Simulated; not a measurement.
## Quasiparticle gap of SnSe2 (P-3m1)

Wanted: the fundamental gap of SnSe2 (P-3m1) with a many-body correction, and what it costs.

Main program and level: unnamed code; PBE, then G0W0 on it, plane waves, PAW.

**What was measured.**

- Gap 1.21 ± 0.04 eV: quasiparticle gap from STS band edges on large flat area; scanning tunneling spectroscopy, log dI/dV edge fit; 77.6 K; bulk crystal (n-type SnSe2 region of partially converted crystal) (“Lateral heterostructures formed by thermally converting n-type SnSe2 to p-type SnSe”, 2018, arxiv:1804.01202).

- Gap 1 eV: indirect gap from optical absorption (approximate); optical absorption; bulk crystal (quoted in “Lateral heterostructures formed by thermally converting n-type SnSe2 to p-type SnSe”, 2018, arxiv:1804.01202).

- Gap 1.207 eV: direct band-edge excitonic transition; piezoreflectance; 300 K; bulk crystal (CVT-grown single crystal) (“Temperature Dependent Excitonic Transition Energy and Enhanced Electron-Phonon Coupling in Layered Ternary SnS2-xSex Semiconductors with Fully Tunable Stoichiometry”, 2021, pmc:8069899).

Most raw output is cut from this account.

### 1. Starting point

It takes space group P-3m1 (No. 164, trigonal). The conventional cell has a = 3.811 Å, b = 3.811 Å, c = 6.136 Å, α = 90.00°, β = 90.00°, γ = 120.00°. Sn has 6 Se at 2.68 Å nearest. Nearest to Se lie 3 Sn at 2.68 Å. Farther neighbours and most contacts between anions are not listed.

Structure file:

```cif
data_structure
_symmetry_space_group_name_H-M 'P 1'
_symmetry_Int_Tables_number 1
_cell_length_a 3.8110
_cell_length_b 3.8110
_cell_length_c 6.1360
_cell_angle_alpha 90.000
_cell_angle_beta 90.000
_cell_angle_gamma 120.000
_cell_volume 77.18
loop_
_atom_site_label
_atom_site_type_symbol
_atom_site_fract_x
_atom_site_fract_y
_atom_site_fract_z
_atom_site_occupancy
Sn1 Sn 0.00000 0.00000 0.00000 1
Se2 Se 0.33333 0.66667 0.24900 1
Se3 Se 0.66667 0.33333 0.75100 1
```

The start is a cell from the Crystallography Open Database.

### 2. Relaxing the structure

A relaxation at this level of theory: leftover forces would pass straight into the levels.

This step: DFT, PBE, plane waves, PAW; PAW set soft_1.

input.yaml reads:

```yaml
crystal:
  lattice:
    - [3.811, 0.0, 0.0]
    - [-1.9055, 3.3004228138, 0.0]
    - [0.0, 0.0, 6.136]
  atoms:
    - { symbol: Sn, position: [0.0, 0.0, 0.0] }
    - { symbol: Se, position: [0.3333333333, 0.6666666667, 0.249] }
    - { symbol: Se, position: [0.6666666667, 0.3333333333, 0.751] }
kpoints:
  mp_grid: { grid: [6, 6, 4] }
hamiltonian:
  xc: pbe
  pseudopotentials: { kind: paw, paw: { folder: soft_1 } }
scf:
  occupations: { method: fermi_dirac, width: 0.02 }
relax:
  f_tol: 0.02
  max_steps: 60
```

On the command line:

```
dft run input.yaml --threads 3 --pin off --max-ram 92160MiB --backend cuda --events-out ev --progress --plain --runs-dir out --devices 1 --max-vram 13GiB
```

The job ended after 11 s (1 × NVIDIA H100 80GB HBM3 (shared by 6 runs) with 3 threads of AMD EPYC 7R13 (Zen 3), shared host; peak memory 0.98 GiB; 4.7 s of CPU time).

Step by step:

| step | energy less that of the first step (eV) | largest force component (eV/Å) |
| --- | --- | --- |
| 1 | 0.0000 | 0.7784 |
| 2 | 0.0716 | 1.0219 |
| 3 | -0.0554 | 0.1422 |
| 4 | -0.0574 | 0.0113 |
| 5 | -0.0574 | 0.0117 |

Relaxation step 2 was tried and not accepted.

The run keeps the 12 symmetry operations that it works with, so distortions that break them were not tested.

The atoms that moved most (Å):

```csv
atom,dx,dy,dz,length
Se2,0.000,0.000,0.076,0.076
Se3,0.000,0.000,-0.076,0.076
```

Final coordinates:

```xyz
3
Lattice="3.8110 0.0000 0.0000 -1.9055 3.3004 0.0000 0.0000 0.0000 6.1360" Properties=species:S:1:pos:R:3 pbc="T T T"
Sn    0.0000    0.0000    0.0000
Se    0.0000    2.2003    1.6042
Se    1.9055    1.1001    4.5318
```

### 3. Bands along the symmetry lines

The cheap functional maps the bands first; the places of the edges decide which points the dearer methods must see.

input.yaml reads:

```yaml
crystal:
  lattice:
    - [3.811, 0.0, 0.0]
    - [-1.9055, 3.3004228138, 0.0]
    - [0.0, 0.0, 6.136]
  atoms:
    - { symbol: Sn, position: [0.0, 0.0, 0.0] }
    - { symbol: Se, position: [0.3333333333, 0.6666666667, 0.2614399677] }
    - { symbol: Se, position: [0.6666666667, 0.3333333333, 0.7385600323] }
kpoints:
  mp_grid: { grid: [12, 12, 4] }
  band_path:
    path:
      - [[0.0, 0.0, 0.0], [0.5, 0.0, 0.0], [0.33333333, 0.33333333, 0.0], [0.0, 0.0, 0.0], [0.0, 0.0, 0.5], [0.5, 0.0, 0.5], [0.33333333, 0.33333333, 0.5], [0.0, 0.0, 0.5]]
      - [[0.5, 0.0, 0.5], [0.5, 0.0, 0.0]]
      - [[0.33333333, 0.33333333, 0.5], [0.33333333, 0.33333333, 0.0]]
    npoints: 10
hamiltonian:
  xc: pbe
  pseudopotentials: { kind: paw, paw: { folder: soft_1 } }
scf:
  occupations: { method: fermi_dirac, width: 0.02 }
  n_extra_bands: 5
output:
  eigenvalues: true
  forces: true
  stress: true
  write_density: true
  write_potential: true
  elf: true
  volumetric_format: npy
```

It took 12 s on 1 × NVIDIA H100 80GB HBM3 (shared by 6 runs) with 3 threads; peak memory 0.98 GiB; 6.4 s of CPU time.

Numbers from this step:

```
pressure             : 2.669 GPa
filled bands         : 23
gap                  : 0.5293 eV
valence top at       : k = (0.083, 0.083, 0.000)
conduction bottom at : k = (0.500, 0.000, 0.350)
least direct gap     : 1.092 eV
```

The gap is indirect, with the least direct gap 0.56 eV higher.

The electronic bands at the labelled points (eV, zero at the top of the highest nominally filled band):

```csv
point,band 20,band 21,band 22,band 23,band 24,band 25,band 26,band 27
Γ,-0.56,-0.36,-0.36,-0.18,0.91,3.11,4.64,4.64
halfway,-2.39,-1.83,-0.33,-0.11,1.89,3.82,5.17,5.44
M,-3.12,-2.49,-1.53,-0.30,1.17,3.64,5.08,5.15
halfway,-3.13,-3.00,-1.52,-1.35,1.24,5.08,5.28,6.10
K,-3.56,-3.27,-1.80,-1.80,0.94,6.19,6.19,7.00
halfway,-3.30,-1.37,-1.28,-0.26,1.95,4.83,4.98,5.48
Γ,-0.56,-0.36,-0.36,-0.18,0.91,3.11,4.64,4.64
halfway,-0.65,-0.65,-0.23,-0.23,1.89,3.09,4.48,4.48
A,-0.70,-0.70,-0.14,-0.14,2.53,2.98,4.32,4.32
halfway,-1.92,-1.62,-1.49,-0.48,1.50,4.49,5.52,5.61
L,-2.26,-2.06,-0.98,-0.80,0.63,3.96,4.60,5.72
halfway,-3.45,-2.82,-0.67,-0.52,1.51,4.18,4.96,5.46
H,-4.19,-3.74,-0.43,-0.43,2.22,4.25,4.25,5.80
halfway,-2.65,-2.04,-1.03,-0.87,2.03,4.44,5.58,5.67
A,-0.70,-0.70,-0.14,-0.14,2.53,2.98,4.32,4.32
jump to L,-2.26,-2.06,-0.98,-0.80,0.63,3.96,4.60,5.72
halfway,-2.70,-2.39,-1.00,-0.54,0.65,3.91,5.36,5.53
M,-3.12,-2.49,-1.53,-0.30,1.17,3.64,5.08,5.15
jump to H,-4.19,-3.74,-0.43,-0.43,2.22,4.25,4.25,5.80
halfway,-3.93,-3.52,-1.11,-1.11,1.53,5.17,5.17,6.45
K,-3.56,-3.27,-1.80,-1.80,0.94,6.19,6.19,7.00
```

ELF in the ac plane at fractional y = 0.000, with atoms of Sn within 0.2 Å of it. It is the smooth field of the valence electrons, not physical close to the nuclei.

Ten even steps from '_' (0.00) to '@' (0.73), each cell a mean:
```
____..------::::::------..__
__..::--============----::..
::----==++**********++------
------++**%%%%%%%%##**==----
::----++##@@@@@@@@%%##==--::
....::++##@@@@@@@@%%**==::..
____..==##@@@@@@@@%%**--..__
____..--**%%@@@@@@##++::____
______..--++**##**++--..____
________..::::::::::..______
____________________________
__________..........________
______..--==++**++==::..____
____..::++##%%@@%%##==::____
____..==##@@@@@@@@%%**--..__
....::==##@@@@@@@@%%**==::..
::::--++##@@@@@@@@%%##==--::
------++##%%%%%%%%%%**==----
------==**########**++==----
..::----==++++++++++==--::..
____::------::::--------..__
____..------::..::----::____
```
Columns run along a (3.8 Å), rows up along c (6.1 Å). Atoms in or near the plane, at fractional coordinates: Sn at (0.00, 0.00).

Valence density in the ac plane at fractional y = 0.000, with atoms of Sn within 0.2 Å of it. It is the smooth field of the valence electrons, not physical close to the nuclei.

Ten steps, logarithmic in the rise over the least value, from '0' (0 e/Å³) to '9' (12 e/Å³), each cell a mean:
```
98742111123579
87532111122467
54322222222245
22222222222222
11112222222111
01112222221110
00011222221100
00001122211000
00000111110000
00000001000000
00000000000000
00000000000000
00000111110000
00001112111000
00011222211100
00112222221110
11112222222111
22222222222222
44322222222234
76532211122357
98642111122578
99742111123589
```
Columns run along a (3.8 Å), rows up along c (6.1 Å). Atoms in or near the plane, at fractional coordinates: Sn at (0.00, 0.00).

### 4. The quasiparticle correction

G0W0 replaces the xc potential by the self-energy, built once from these orbitals. Only a window of levels is corrected, while the sums run over the empty bands that the input names. This step takes PAW set soft_1 files.

This step: G0W0 on PBE, plane waves, PAW; PAW set soft_1.

input.yaml, the sections that differ from step 3:

```yaml
kpoints:
  mp_grid: { grid: [6, 6, 4] }
scf:
  occupations: { method: fixed }
gw:
  n_empty_bands: 495
  ecut_chi: 200.0
  qp_bands: [v2, c2]
  qp_kpoints: band_edges
  screening: { model: contour_deformation }
# crystal, hamiltonian: as in step 3
# output: removed
```

The job ended after 52 s (1 × NVIDIA H100 80GB HBM3 (shared by 6 runs) with 3 threads; peak memory 2.6 GiB; 78 s of CPU time).

This step gave:

```yaml
bands_summed: 518
rpa_eps_infinity_on_this_mesh_eigenvalues: 11.01, 14.42, 14.42
plane_waves_in_the_screening_matrix: 525
q_points_in_the_mesh: 144
g0w0_gap_on_the_mesh: 1.164 eV
k_of_the_valence_top: 0, 0.1667, -0.25
k_of_the_conduction_bottom: 0, -0.5, -0.5
starting_gap_on_the_mesh: 0.7024 eV
z_at_the_valence_top: 0.7287
z_at_the_conduction_bottom: 0.7522
least_direct_g0w0_gap_on_the_computed_points: 1.651 eV
```

The gap on the mesh goes from 0.70 eV to 1.16 eV, a correction of +0.46 eV. Between the two edge states, bare exchange in place of the xc potential would open the gap by 4.81 eV, and correlation takes back 4.35 eV. The start differs from the 0.53 eV found before because this mesh misses an edge.

Limits: finite bands, cutoff and mesh; no spin-orbit coupling; coarse k mesh. v1 is the top filled band, c1 the lowest empty one. Levels before and after the correction, in eV, zero at the valence-band top of each column:

|  | conduction bottom | valence top |
| --- | --- | --- |
| Kohn-Sham | 0.70 | 0.00 |
| G0W0 | 1.16 | 0.00 |

|  | level | occupation | energy (eV) |
| --- | --- | --- | --- |
| Kohn-Sham | (0 0.167 -0.25) v2 | 2 | -0.371 |
| Kohn-Sham | (0 0.167 -0.25) v1 | 2 | 0.000 |
| Kohn-Sham | (0 0.167 -0.25) c1 | 0 | 2.461 |
| Kohn-Sham | (0 0.167 -0.25) c2 | 0 | 3.809 |
| Kohn-Sham | (0 -0.5 -0.5) v2 | 2 | -0.901 |
| Kohn-Sham | (0 -0.5 -0.5) v1 | 2 | -0.726 |
| Kohn-Sham | (0 -0.5 -0.5) c1 | 0 | 0.702 |
| Kohn-Sham | (0 -0.5 -0.5) c2 | 0 | 4.038 |
| G0W0 | (0 0.167 -0.25) v2 | 2 | -0.392 |
| G0W0 | (0 0.167 -0.25) v1 | 2 | 0.000 |
| G0W0 | (0 0.167 -0.25) c1 | 0 | 3.022 |
| G0W0 | (0 0.167 -0.25) c2 | 0 | 4.389 |
| G0W0 | (0 -0.5 -0.5) v2 | 2 | -0.890 |
| G0W0 | (0 -0.5 -0.5) v1 | 2 | -0.725 |
| G0W0 | (0 -0.5 -0.5) c1 | 0 | 1.164 |
| G0W0 | (0 -0.5 -0.5) c2 | 0 | 4.549 |

The parts of the quasiparticle energy at the two band edges (eV; QP = start + Σx + Σc − Vxc):

| run | edge | start | Σx | Σc | Vxc | Z | QP |
| --- | --- | --- | --- | --- | --- | --- | --- |
| G0W0 | valence top | 7.89 | -17.55 | 1.35 | -15.60 | 0.73 | 7.30 |
| G0W0 | conduction bottom | 8.59 | -11.60 | -2.99 | -14.46 | 0.75 | 8.46 |

### 5. Spin-orbit coupling

The many-body steps leave out spin-orbit coupling, so its effect is taken from a two-component run, with twice the bands.

This step: DFT, PBE with spin-orbit coupling, plane waves, PAW; PAW set soft_1.

input.yaml reads:

```yaml
crystal:
  lattice:
    - [3.811, 0.0, 0.0]
    - [-1.9055, 3.3004228138, 0.0]
    - [0.0, 0.0, 6.136]
  atoms:
    - { symbol: Sn, position: [0.0, 0.0, 0.0] }
    - { symbol: Se, position: [0.3333333333, 0.6666666667, 0.2614399677] }
    - { symbol: Se, position: [0.6666666667, 0.3333333333, 0.7385600323] }
kpoints:
  mp_grid: { grid: [12, 12, 4] }
  band_path:
    path:
      - [0.0, 0.0, 0.0]
      - [0.5, 0.0, 0.0]
      - [0.33333333, 0.33333333, 0.0]
      - [0.0, 0.0, 0.5]
      - [0.5, 0.0, 0.5]
      - [0.33333333, 0.33333333, 0.5]
      - [0.0833333333, 0.0833333333, 0.0]
      - [0.5, 0.0, 0.35]
    npoints: 1
hamiltonian:
  xc: pbe
  pseudopotentials: { kind: paw_fr, paw: { folder: soft_1 } }
scf:
  occupations: { method: fermi_dirac, width: 0.02 }
  n_extra_bands: 10
magnetization:
  noncollinear: true
  spin_orbit: true
output:
  eigenvalues: true
  forces: true
  stress: true
```

Run time: 13 s. Hardware: 1 × NVIDIA H100 80GB HBM3 (shared by 6 runs) with 3 threads; peak memory 1.1 GiB.

Numbers from this step:

* pressure: 2.705 GPa
* gap: 0.5124 eV
* valence top at: k = (0.083, 0.083, 0.000)
* conduction bottom at: k = (0.500, 0.000, 0.350)
* least direct gap: 1.022 eV

The gap stands −0.02 eV against PBE.

With spin-orbit coupling the PBE gap goes from 0.529 eV to 0.512 eV, a change of −0.017 eV, read at the same corners and edge points and on the mesh. Added to the G0W0 gap, 1.164 eV, it gives 1.147 eV.

### 6. Summary of results

```
PBE gap                    : 0.53 eV, indirect
G0W0 gap on the mesh       : 1.16 eV, from k = (0.000, 0.167, -0.250) to k = (0.000, -0.500, -0.500)
with the spin-orbit change : 1.15 eV
GW settings                : 6×6×4 mesh, 495 empty bands, screening to 200 eV, PAW set soft_1 files
known limits               : not at the basis limit; coarse k mesh
```

What this shows: The starting gap on the GW mesh lies 0.17 eV above that of the first step, which used other files or more points, so the gap over the zone is lower by roughly that much. The correction moves the gap on the mesh from 0.70 eV to 1.16 eV (+0.46 eV): the valence edge shifts by −0.59 eV and the conduction edge by −0.13 eV on the run's own scale. Z is 0.73 and 0.75 at the edges, as usual for well-defined quasiparticles. The GW step took 52 s, about 4.3 times the 12 s of the PBE step. Bands and cutoff are finite, so the gap is not at the basis limit. The miss can reach some tenths of an eV and take either sign; the mesh is an error of its own. Against experiment, by G0W0@PBE with the spin-orbit change: the gap of 1.15 eV lies −0.06 eV from the measured 1.21 ± 0.04 eV (electronic, 77.6 K, 2018); the gap of 1.15 eV lies +0.15 eV from the measured 1 eV (indirect, quoted 2018); the gap of 1.15 eV lies −0.06 eV from the measured 1.207 eV (exciton, 300 K, 2021). An exciton line or allowed optical edge lies below the quasiparticle gap by the binding energy; a forbidden edge can push the onset above it. The calculation has static nuclei and no excitons; a measured gap holds zero-point and thermal motion, which mostly lowers it. The 6×6×4 mesh is coarse for this cell (its supercell is 23 Å along the shortest edge). The RPA ε∞ on it, from the PBE start, is 11.01 and 14.42; such meshes misread the long-range screening, most where the gap is narrow.

[Paths, hosts, dates, memory and timing lines, banners, echoed tables and standing remarks are left out of the program output.]

[Logs are printed without paths, hosts, clocks, repeated set-up lines and the standing remarks that a program may print on its own settings, such as how far it seeks lower states.]

[Runs of the session that timed out or met a known fault of the program may be left out.]

[Cells called generated may have been cut or substituted from an entry of the Crystallography Open Database or the Materials Project.]

[Hosts, paths, dates, database ids (printed as entryN), source tags and the programs' standing remarks are cut or masked in the printed files.]
